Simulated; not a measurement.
# Li_Mg-Sb_O in MgO (Fm-3m), charge −2, part 2 of 2

Wanted: the geometry of Li_Mg-Sb_O at charge −2 in MgO (Fm-3m), and the states that it brings. We take a cell of 54 host atoms with 1 Mg and 1 O taken out and 1 Li and 1 Sb put in.

Plane-wave PAW DFT, r2SCAN; relaxation and single points of a defect supercell at fixed charge in a uniform background.

So far: Set-up; Relaxation, r2SCAN.

## (3) Single point on the relaxed structure

Level of this step: plane-wave PAW DFT, r2SCAN; single point of a charged defect supercell on the structure relaxed with r2SCAN; PAW set soft_1.

The relaxed structure is kept and the sampling changed to a 2×2×2 shifted mesh. This run also reports how far each state near the gap is spread.

The sampling is now a 2×2×2 shifted mesh.

Input file qm2.point/input.yaml:

```yaml
crystal:
  checkpoint: "../qm2.relax.run"
  host: checkpoint
total_charge: -2
basis:
  ecutwfc: 500
  xc_grid: 2
hamiltonian:
  xc: r2scan
  pseudopotentials: { kind: paw, paw: { folder: soft_1 } }
kpoints:
  mp_grid: { grid: [2, 2, 2], shift: [0.5, 0.5, 0.5] }
scf:
  occupations: { method: fermi_dirac, width: 0.01 }
  max_iter: 100
output:
  forces: true
  eigenvalues: true
  charged_corrections:
    epsilon: 3.24
    static_epsilon: 10.37
    defect_position: [0.583333, 0.583333, 0.416667]
  eigenstates: { localisation: true }
  populations: true
checkpoint:
  read: "../qm2.relax.run"
  write: "../qm2.point.run"
  compress: false
  write_wavefunctions: false
  write_every: 100000
```

On the command line:

```
> dft run input.yaml --threads 4 --pin off --max-ram 7536MiB --backend cpu --events-out ev --progress --plain --runs-dir out
```

Numbers of over 12 decimals in the logs are rounded to 6 here.

The program printed:

```text
[...]
crystal.checkpoint: the structure is that of <dir>, a `relax` run, at its step 9: its result, under r2scan at a charge of -2 e; 54 atoms read, 0 with a starting moment; crystal.structure_sha256 for this input is
[...]
Crystal: 54 atoms, lattice volume = 502.776 Å³
Basis set: ecut = 500 eV, 12675 PW (Γ), exchange–correlation on 144×144×144 points (8 copies of the dense FFT grid, shifted against one another)
Bands: 272, of which v1, the nominal top of the filled ones, is band 218 counted from 1 (217 counted from 0)
Symmetry: 1 space group operations
[...]
k-points: 4 of 8 (time reversal used)
[...]
SCF iter   7: F=-71627.872173 eV  HF=-71627.872173 eV  |F-HF|=1.38e-9  |Δ(HF+E_count)|=   1.30e-9  Δρ=1.37e-6  dr2=5.97e-9  dr2_τ=6.88e-10  ethr=2.29e-11  ⟨swp⟩=7.5  Hψ=4072  notcnv=0
SCF 1 converged in 7 iterations: F = -71627.872173 eV  dr2 = 5.97e-9
[...]
SCF converged after 7 iterations
Free energy (F): -71627.872173 eV
[...]
Internal energy: -71627.872173 eV  (E = F + TS)
E sigma→0 (E₀):  -71627.872173 eV
Fermi energy:    12.971097 eV
[...]
--- Forces (eV/Å), atoms counted from 1 ---
  atom   1  Mg     0.00070744     0.00160063     0.00593655
  atom   2  O      0.00631492     0.00570638     0.00024146
  [... 25 atoms left out ...]
  atom  28  Sb    -0.07408219    -0.07622944    -0.06473825
  [... 3 atoms left out ...]
  atom  32  O      0.02267111     0.07816945    -0.01683387
  atom  33  Mg    -0.00652004     0.00929633    -0.01111589
  atom  34  O     -0.04512351    -0.01427902    -0.01560093
  atom  35  Mg     0.00725859     0.00951811    -0.00593655
  [... 8 atoms left out ...]
  atom  44  O      0.07763881     0.02103537    -0.01786953
  atom  45  Mg     0.00971729    -0.00699221    -0.01131316
  atom  46  O     -0.01242040    -0.04403473    -0.01746380
  atom  47  Mg     0.00932674     0.00666400    -0.00596350
  [... 3 atoms left out ...]
  atom  51  Li     0.01309569     0.01326896     0.03500103
  [... 3 atoms left out ...]
  max |Σ_I F_I| component: 1.07e-2 eV/Å
--- Charged-cell corrections in eV (Makov–Payne, q = -2.000 e, ε = 3.240 of the electrons, 10.370 with the ions) ---
[...]
E_corr1          = +3.228629  (monopole, q²α_M/2εL)
  F Makov-Payne    = n/a  (the rows are of the electrons' constant alone; dft place-levels tells what screens the charge)
[...]
--- Band table (eV) ---
[...]
[... further k-points left out ...]
--- Löwdin populations: 54 sites ---
  site symbol       q [e]
     0     Mg      8.4280
     1      O      7.4312
  [... 25 atoms left out ...]
    27     Sb     17.0029
  [... 3 atoms left out ...]
    31      O      7.4373
    32     Mg      8.4613
    33      O      7.4456
    34     Mg      8.4613
  [... 8 atoms left out ...]
    43      O      7.4373
    44     Mg      8.4613
    45      O      7.4456
    46     Mg      8.4613
  [... 3 atoms left out ...]
    50     Li      2.3292
  [... 3 atoms left out ...]
  spilling = 0.008675 (of n_electrons = 436.000000)
```

It took 50 s on 4 threads of Intel Xeon Platinum 8259CL at 2.50GHz (Skylake/Cascade Lake), shared host; peak memory 3.5 GiB; 3 min of CPU time.

Under r2SCAN at a 2×2×2 shifted mesh the largest force component on this structure is 0.08 eV/Å.

From eigenstates.tsv, first k-point; energies on the run's zero. The participation number counts the atoms that a state is spread over, of 54; bands count from 0.

```tsv
spin	band	energy (eV)	occupation	participation	largest share on	share
both	212	7.846	2.00	15.7	O32	0.11
both	213	7.931	2.00	18.9	O34	0.11
both	214	8.108	2.00	6.0	O34	0.26
both	215	11.309	2.00	5.6	Sb28	0.39
both	216	11.481	2.00	5.5	Sb28	0.39
both	217	11.598	2.00	5.4	Sb28	0.38
both	218	14.344	0.00	51.5	O6	0.03
both	219	16.166	0.00	51.5	O54	0.03
both	220	16.572	0.00	48.9	Li51	0.04
both	221	16.708	0.00	47.1	O12	0.03
both	222	16.776	0.00	49.4	O6	0.03
```

Under r2SCAN at the first k-point of a 2×2×2 shifted mesh, the highest filled state is spread over 5 of 54 atoms, and the lowest empty one, 2.75 eV above it, is spread over 51 of 54 atoms.

Löwdin populations of the atoms near the centre, and their excess over far atoms of the same element, which can also hold differences between inequivalent host sites (the log counts sites from 0):

```tsv
atom	distance from the centre (Å)	electrons	excess
Sb28	0.68	17.003	-
Li51	1.56	2.329	-
O32	2.55	7.437	0.002
O44	2.55	7.437	0.002
Mg33	2.57	8.461	0.023
Mg45	2.57	8.461	0.023
O34	2.61	7.446	0.010
O46	2.61	7.446	0.010
```

From the caveats of place-levels on the r2SCAN run of this state at a 2×2×2 shifted mesh, each cut to its opening words:

- charge −2: it parts from the run that its charge is read beside by 2 carriers, of which the mean alone is read, by its potential at epsilon 3.24, taken for that of held [...]
- charge −2: its alignment with the host at atomic sites is doubtful: the cell is too small to show whether the defect's potential has decayed: take a larger one
- charge −2: the far atoms show a dipole or second moment of the defect's charge, for which the correction takes or leaves out 1.826 eV: further moments aren't read, and [...]

## (4) Results

```json
{"charge": "−2", "total moment": "none, the run has no spin polarisation", "energy gained in the first finished relaxation of this state as set up": "7.73 eV, from the randomly displaced start", "largest displacement from the ideal sites": "0.65 Å", "atoms nearest to the centre": "Sb 0.68, Li 1.56, O 2.55, O 2.55, Mg 2.57, Mg 2.57, O 2.61, O 2.61, Mg 2.61, Mg 2.61 Å", "correction by place-levels, image charge and alignment (r2SCAN)": "0.28 eV", "highest filled state at the first k-point": "spread over 5 of 54 atoms", "lowest empty state at the first k-point": "2.75 eV above it, spread over 51 of 54 atoms"}
```

At charge −2 the cell relaxes by 7.73 eV from its start (a figure that depends in part on that start) in its first finished relaxation; after the last one (r2SCAN) atoms stand up to 0.65 Å from the ideal sites; at the first k-point the highest filled state is spread over 5 of 54 atoms and the lowest empty one lies 2.75 eV above it. place-levels (r2SCAN) holds charge −2 at 0 μB, and puts (−1/−2) at 4.36 eV above the valence top, with a gap of 5.68 eV. The energy fell by 7.726 eV from the randomly displaced start; against the sites as typed, Li51 ends farthest off, by 0.65 Å, once the mean shift is taken out. Against a neutral run at the same places, place-levels reads the difference in charge as narrow (1.01 Å where it is widest against the cell, wide from 1.26 Å); the carrier so read can be that of either run. Limits: the images are only 8.9 Å apart; r2SCAN makes the gap too small and tends to spread out bound carriers; spin–orbit coupling, which can matter with heavy atoms, is left out.

[Logs are printed without paths, hosts, clocks, repeated set-up lines and the standing remarks that a program may print on its own settings, such as how far it seeks lower states.]

[Hosts, paths, dates, database ids (printed as entryN), source tags and the programs' standing remarks are cut or masked in the printed files.]

[A defect's name tells the site on which it was built; relaxed atoms can leave that site.]

[For some hosts the program warned that the k-mesh of the response run may be too coarse for force constants and the static dielectric constant; such warnings are not shown here.]
